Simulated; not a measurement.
**Optical spectrum of WI2O2, level by level**

How far do the settings move the optical read-outs of WI2O2?

Main program and level: unnamed code; DFT, PBE, plane-wave PAW, default files, scalar-relativistic, independent-particle optical response without local fields.

Most raw output is cut from this account.

### Step 1. Set-up

The cell holds 5 atoms: 1 W, 2 I and 2 O. Cell: a = 3.748 Å, b = 3.905 Å, c = 34.490 Å, α = 90.0°, β = 90.0°, γ = 90.0°. It derives from WI2O2. One layer cut from layered WI2O2. Vacuum lies along c. The height across the vacuum is the one that the program set for its solve, not the one typed.

### Step 2. Relaxation

The structure was built or cut out here, so it is relaxed before any spectrum is computed.

This step: DFT, PBE, plane-wave PAW, default files, scalar-relativistic, relaxation.

input.yaml reads:

```yaml
crystal:
  lattice:
    - [3.7484, 0.0, 0.0]
    - [0.0, 3.9049, 0.0]
    - [0.0, 0.0, 21.34500075]
  atoms:
    - { symbol: W, position: [0.0, 0.0, 0.5] }
    - { symbol: I, position: [0.0, 0.0, 0.62520498] }
    - { symbol: I, position: [0.0, 0.0, 0.37479502] }
    - { symbol: O, position: [0.5, 0.0, 0.5] }
    - { symbol: O, position: [0.0, 0.5, 0.5] }
  periodic: [true, true, false]
kpoints:
  mp_grid: { grid: [7, 7, 1] }
scf:
  occupations: { method: fermi_dirac, width: 0.05 }
hamiltonian:
  xc: pbe
  pseudopotentials: { kind: paw }
output:
  forces: true
  stress: true
relax:
  f_tol: 0.02
  max_steps: 50
  cell: {}
```

Started as:

```
$ dft run input.yaml --threads 4 --pin off --max-ram 8192MiB --backend cpu --events-out ev --progress --plain --runs-dir out
```

Run time: 35 s. Hardware: 4 threads of Arm Neoverse V2, shared host; peak memory 0.96 GiB.

With the open boundary the program solves in a cell lengthened to 34.5 Å along the normal; volumes below are of that cell.

Relaxation path:

```csv
step,energy less that of the first step (eV),largest force component (eV/Å),volume (Å³)
1,0.0000,0.4939,504.83
2,-0.0866,0.3834,504.14
3,-0.1086,0.0501,503.49
4,-0.1088,0.0005,503.68
5*,-0.1092,0.0006,503.68
6,-0.1092,0.0000,503.70
7*,-0.1092,0.0000,503.70
```

Relaxation steps marked * repeat the geometry before them on a plane-wave basis chosen anew for their cell, so energy and pressure can jump there.

Forces are held to the 8 operations that the run works with; a distortion that breaks them can't arise in this run.

```csv
cell as run,before,after,change
a (Å),3.748,3.822,+2.0 %
b (Å),3.905,3.822,-2.1 %
```

The atoms that moved most (Å, along periodic axes as changes of fractional coordinates times the final cell, across vacuum about the mean position):

```csv
atom,dx,dy,dz,length
I2,0.000,0.000,0.047,0.047
I3,0.000,0.000,-0.047,0.047
```

### Step 3. Spectrum

With the density converged, the vertical transitions are summed over the zone.

This step: DFT, PBE, plane-wave PAW, default files, scalar-relativistic, independent-particle optical response without local fields.

input.yaml reads:

```yaml
crystal:
  lattice:
    - [3.8215308855, 0.0, 0.0]
    - [0.0, 3.8215889404, 0.0]
    - [0.0, 0.0, 20.44]
  atoms:
    - { symbol: W, position: [0.0, 0.0, 0.5] }
    - { symbol: I, position: [0.0, 0.0, 0.6330569368] }
    - { symbol: I, position: [0.0, 0.0, 0.3669430632] }
    - { symbol: O, position: [0.5, 0.0, 0.5] }
    - { symbol: O, position: [0.0, 0.5, 0.5] }
kpoints:
  mp_grid: { grid: [9, 9, 1] }
scf:
  occupations: { method: fermi_dirac, width: 0.1 }
hamiltonian:
  xc: pbe
  pseudopotentials: { kind: paw }
output:
  optics:
    e_range: [0, 20]
    de: 0.05
    sigma: 0.05
    drude_damping: 0.05
    nscf_kmesh: { grid: [14, 14, 1] }
    bands: { spectra_wanted_up_to: 20 }
```

Run time: 2.9 min. Hardware: 4 threads; peak memory 2.5 GiB.

Numbers from this step:

* strongest absorbance peak: 1.664 eV
* peak absorbance: 34.18 %
* bands summed: 144
* spectra valid up to: 29.05 eV
* program's estimate of the k-sum error in Im epsilon: 0.5 %
* electrons in the f-sum: 46.36

The absorbance of the free sheet, E ∥ x or y has structure finer than the step of the table below, so its rows give means over 0.5 eV, whole bins alone (the curve runs from 0.3 to 20 eV). Peaks (eV: height): 1.65: 33.6, 5.50: 7.23, 8.00: 18.7, 10.00: 21.5, 12.90: 16.7.

The absorbance of the free sheet, E ∥ x or y by photon energy; means over each step:

photon energy (eV), absorbance of the free sheet, E ∥ x or y (%) and a bar:
```
      1.0        0.2 
      1.5       10.5 #################
      2.0       12.1 ####################
      2.5        3.5 #####
      3.0        3.5 ######
      3.5        3.1 #####
      4.0        3.3 #####
      4.5        3.7 ######
      5.0        4.8 ########
      5.5        5.4 #########
      6.0        3.3 #####
      6.5        3.7 ######
      7.0        6.3 ##########
      7.5        8.4 ##############
      8.0       15.1 #########################
      8.5       15.4 #########################
      9.0       15.1 #########################
      9.5       14.8 ########################
     10.0       18.3 ##############################
     10.5       15.3 #########################
     11.0       13.4 ######################
     11.5       11.3 ##################
     12.0       11.3 ##################
     12.5       11.3 ##################
     13.0       13.9 #######################
     13.5       10.4 #################
     14.0        8.4 ##############
     14.5        7.3 ############
     15.0        7.4 ############
     15.5        5.4 #########
     16.0        6.2 ##########
     16.5        5.9 ##########
     17.0        5.6 #########
     17.5        5.7 #########
     18.0        5.1 ########
     18.5        4.5 #######
     19.0        4.5 #######
     19.5        4.2 #######
```

### Step 4. Uniaxial strain, x +6.0 %

Deforming the cell changes overlaps and with them gaps and oscillator strengths.

input.yaml, as its differences from that of step 3:

```diff
@@ -2,3 +2,3 @@
   lattice:
-    - [3.8215308855, 0.0, 0.0]
+    - [4.0508227386, 0.0, 0.0]
     - [0.0, 3.8215889404, 0.0]
@@ -24,3 +24,3 @@
     drude_damping: 0.05
-    nscf_kmesh: { grid: [14, 14, 1] }
+    nscf_kmesh: { grid: [12, 14, 1] }
     bands: { spectra_wanted_up_to: 20 }
```

It took 2.9 min on 4 threads; peak memory 2.6 GiB.

Numbers from this step:

- strongest absorbance peak: 1.599 eV
- peak absorbance: 29.20 %
- bands summed: 149
- spectra valid up to: 29.15 eV
- program's estimate of the k-sum error in Im epsilon: 0.37 %
- electrons in the f-sum: 46.02

The atoms keep their fractional positions in the strained cell; they aren't relaxed. Bands touch or overlap by little at this level, so the carriers are few and their weight hangs on smearing, mesh and functional.

The strongest peak goes from 1.66 to 1.60 eV, at about the same cost.

### Step 5. Functional r2SCAN

Against step 3, at the same geometry, the functional and the cutoff change.

One rung up from the GGA: a meta-GGA.

This step: DFT, r2SCAN, plane-wave PAW, default files, scalar-relativistic, independent-particle optical response without local fields.

input.yaml, as its differences from that of step 4:

```diff
@@ -2,3 +2,3 @@
   lattice:
-    - [4.0508227386, 0.0, 0.0]
+    - [3.8215308855, 0.0, 0.0]
     - [0.0, 3.8215889404, 0.0]
@@ -16,3 +16,3 @@
 hamiltonian:
-  xc: pbe
+  xc: r2scan
   pseudopotentials: { kind: paw }
@@ -24,3 +24,3 @@
     drude_damping: 0.05
-    nscf_kmesh: { grid: [12, 14, 1] }
+    nscf_kmesh: { grid: [14, 14, 1] }
     bands: { spectra_wanted_up_to: 20 }
```

Total energies of two functionals don't compare. The cutoff isn't typed and follows the default for these files.

Run time: 5.2 min. Hardware: 4 threads; peak memory 3.5 GiB.

Numbers from this step:

| Property | Result |
| --- | --- |
| strongest absorbance peak | 1.792 eV |
| peak absorbance | 32.79 % |
| bands summed | 143 |
| spectra valid up to | 29.85 eV |
| program's estimate of the k-sum error in Im epsilon | 0.45 % |
| electrons in the f-sum | 47.80 |

The absorbance of the free sheet has structure finer than the step of the table below, so its rows give means over 0.5 eV, whole bins alone (the curve runs from 0.3 to 20 eV). Peaks (eV: height): base run 1.65: 33.6, 5.50: 7.23, 8.00: 18.7, 10.00: 21.5, 12.90: 16.7; functional r2SCAN 1.80: 32.7, 5.80: 6.97, 8.65: 18.5, 10.65: 20.4, 13.35: 17.0.

The runs together. The absorbance of the free sheet by photon energy; means over each step:

```csv
photon energy (eV),base run (%),functional r2SCAN (%)
1.0,0.165,0.138
1.5,10.5,3.04
2.0,12.1,17.8
2.5,3.47,4.14
3.0,3.50,3.34
3.5,3.09,3.18
4.0,3.35,3.17
4.5,3.71,3.40
5.0,4.76,4.43
5.5,5.42,4.53
6.0,3.30,4.18
6.5,3.73,3.23
7.0,6.31,3.91
7.5,8.43,6.87
8.0,15.1,7.20
8.5,15.4,15.2
9.0,15.1,15.7
9.5,14.8,14.8
10.0,18.3,14.7
10.5,15.3,17.6
11.0,13.4,16.5
11.5,11.3,15.1
12.0,11.3,11.9
12.5,11.3,11.8
13.0,13.9,11.8
13.5,10.4,14.1
14.0,8.40,11.3
14.5,7.34,9.66
15.0,7.41,8.09
15.5,5.36,8.07
16.0,6.24,6.23
16.5,5.93,5.54
17.0,5.58,6.35
17.5,5.74,5.80
18.0,5.06,5.70
18.5,4.53,5.61
19.0,4.50,5.09
19.5,4.23,4.45
```

The strongest peak goes from 1.66 to 1.79 eV, at 1.8 times the base run's time.

### Step 6. Another setting tried

In this try the input is made faulty on purpose, to show what that does.

This step: DFT, PBE, plane-wave PAW, default files, scalar-relativistic, independent-particle optical response without local fields.

input.yaml, as its differences from that of step 5:

```diff
@@ -15,4 +15,5 @@
   occupations: { method: fermi_dirac, width: 0.1 }
+  max_iter: 60
 hamiltonian:
-  xc: r2scan
+  xc: pbe
   pseudopotentials: { kind: paw }
@@ -24,3 +25,4 @@
     drude_damping: 0.05
-    nscf_kmesh: { grid: [14, 14, 1] }
+    nscf_kmesh: { grid: [1, 1, 1] }
     bands: { spectra_wanted_up_to: 20 }
+    kdotp_interpolation: "off"
```

Run time: 8 s. Hardware: 4 threads; peak memory 0.71 GiB; 27 s of CPU time.

The run finished. A setting was moved off its sound value on purpose, so it serves as a test and not as the result.

The fault put into the input: one k-point with the interpolation off (output.optics.kdotp_interpolation = "off" and output.optics.nscf_kmesh.grid = [1, 1, 1]).

The base run's input doesn't have this fault.

### Step 7. Functional LDA

The cell stays as it is, so only the potential changes with the functional.

This step: DFT, LDA, plane-wave PAW, default files, scalar-relativistic, independent-particle optical response without local fields.

input.yaml, the sections that differ from step 6:

```yaml
scf:
  occupations: { method: fermi_dirac, width: 0.1 }
hamiltonian:
  xc: lda
  pseudopotentials: { kind: paw }
output:
  optics:
    e_range: [0, 20]
    de: 0.05
    sigma: 0.05
    drude_damping: 0.05
    nscf_kmesh: { grid: [14, 14, 1] }
    bands: { spectra_wanted_up_to: 20 }
# crystal, kpoints: as in step 6
```

Run time: 2.7 min. Hardware: 4 threads; peak memory 2.5 GiB.

This step gave:

```
strongest absorbance peak                           : 1.630 eV
peak absorbance                                     : 33.50 %
spectra valid up to                                 : 29.11 eV
program's estimate of the k-sum error in Im epsilon : 0.54 %
electrons in the f-sum                              : 46.48
```

The absorbance of the free sheet has structure finer than the step of the table below, so its rows give means over 0.5 eV, whole bins alone (the curve runs from 0.3 to 20 eV). Peaks (eV: height): base run 1.65: 33.6, 5.50: 7.23, 8.00: 18.7, 10.00: 21.5, 12.90: 16.7; functional LDA 1.65: 32.9, 5.45: 7.97, 8.05: 17.4, 9.95: 21.1, 12.95: 16.3.

The runs together. The absorbance of the free sheet by photon energy; means over each step:

```csv
photon energy (eV),base run (%),functional LDA (%)
1.0,0.165,0.186
1.5,10.5,12.1
2.0,12.1,11.1
2.5,3.47,3.40
3.0,3.50,3.48
3.5,3.09,3.09
4.0,3.35,3.36
4.5,3.71,3.73
5.0,4.76,4.97
5.5,5.42,5.89
6.0,3.30,3.50
6.5,3.73,4.57
7.0,6.31,7.32
7.5,8.43,9.32
8.0,15.1,16.4
8.5,15.4,14.6
9.0,15.1,13.4
9.5,14.8,14.9
10.0,18.3,17.9
10.5,15.3,15.6
11.0,13.4,12.9
11.5,11.3,11.2
12.0,11.3,11.1
12.5,11.3,10.8
13.0,13.9,13.8
13.5,10.4,10.0
14.0,8.40,8.18
14.5,7.34,7.23
15.0,7.41,7.40
15.5,5.36,5.46
16.0,6.24,6.47
16.5,5.93,5.83
17.0,5.58,5.94
17.5,5.74,5.77
18.0,5.06,4.95
18.5,4.53,4.16
19.0,4.50,4.42
19.5,4.23,4.25
```

The strongest peak goes from 1.66 to 1.63 eV, at about the same cost.

### Step 8. Open boundary along the normal

A sheet's results per area should not hang on the cell's height; this step tests that.

This step: DFT, PBE, plane-wave PAW, default files, scalar-relativistic, independent-particle optical response without local fields.

input.yaml, as its differences from that of step 7:

```diff
@@ -11,2 +11,3 @@
     - { symbol: O, position: [0.0, 0.5, 0.5] }
+  periodic: [true, true, false]
 kpoints:
@@ -16,3 +17,3 @@
 hamiltonian:
-  xc: lda
+  xc: pbe
   pseudopotentials: { kind: paw }
```

Run time: 7 min. Hardware: 4 threads; peak memory 4.6 GiB.

This step gave:

```
strongest absorbance peak                           : 1.664 eV
peak absorbance                                     : 34.18 %
bands summed                                        : 199
spectra valid up to                                 : 30.27 eV
program's estimate of the k-sum error in Im epsilon : 0.48 %
electrons in the f-sum                              : 47.60
```

The absorbance of the free sheet has structure finer than the step of the table below, so its rows give means over 1 eV, whole bins alone (the curve runs from 0.3 to 20 eV). Peaks (eV: height): base run 1.6: 33.6, 5.5: 7.23, 8.0: 18.7, 10.0: 21.5, 12.9: 16.7; open boundary along the normal 1.6: 33.6, 5.5: 7.42, 10.0: 21.4, 12.9: 16.7.

The runs together. The absorbance of the free sheet by photon energy; means over each step:

```csv
photon energy (eV),base run (%),open boundary along the normal (%)
1,0.195,0.195
2,12.2,12.2
3,3.34,3.34
4,3.29,3.29
5,4.92,4.93
6,3.69,3.57
7,6.24,6.30
8,13.6,13.6
9,15.1,15.2
10,16.6,16.6
11,13.5,13.3
12,11.2,11.3
13,12.6,12.5
14,8.52,8.62
15,6.82,6.83
16,5.97,5.96
17,5.69,5.61
18,5.11,5.40
19,4.43,4.21
```

The strongest peak stays at 1.66 eV, at 2.4 times the base run's time.

### Step 9. The ladder

Missteps, static runs and runs along another axis are left out of this table.

Times are for 4 threads of Arm Neoverse V2, shared host. The series side by side:

```csv
no.,run,strongest absorbance peak (eV),time,memory (GiB)
1,spectrum,1.664,2.9 min,2.5
2,"uniaxial strain, x +6.0 %",1.599,2.9 min,2.6
3,functional r2SCAN,1.792,5.2 min,3.5
4,functional LDA,1.630,2.7 min,2.5
5,open boundary along the normal,1.664,7 min,4.6
```

### Step 10. Outcome

* strongest absorbance peak: 1.66 eV
* peak absorbance: 34.2 %

What this shows: In the base run the highest peak of the absorbance, the carriers’ rise at the lowest energies apart, is 34.2 % of normally incident light, at 1.66 eV (E ∥ x, up to 20 eV). The carriers' damping of 0.05 eV is typed, not computed; it shapes the response at the lowest energies. The run has no spin polarisation; magnetic order or correlation, untested here, could change the spectrum. Spin-orbit coupling is left out although heavy atoms are present. In the base run the cell is 20.4 Å high, and the in-plane polarisability is (ε − 1) times that height over 4π; a run in another cell uses its own height. The Fermi-Dirac width of 0.1 eV acts as an electron temperature of 1200 K in the carriers' term.

[Logs are printed without paths, hosts, clocks, repeated set-up lines and the standing remarks that a program may print on its own settings, such as how far it seeks lower states.]

[Hosts, paths, dates, database ids (printed as entryN), source tags and the programs' standing remarks are cut or masked in the printed files.]
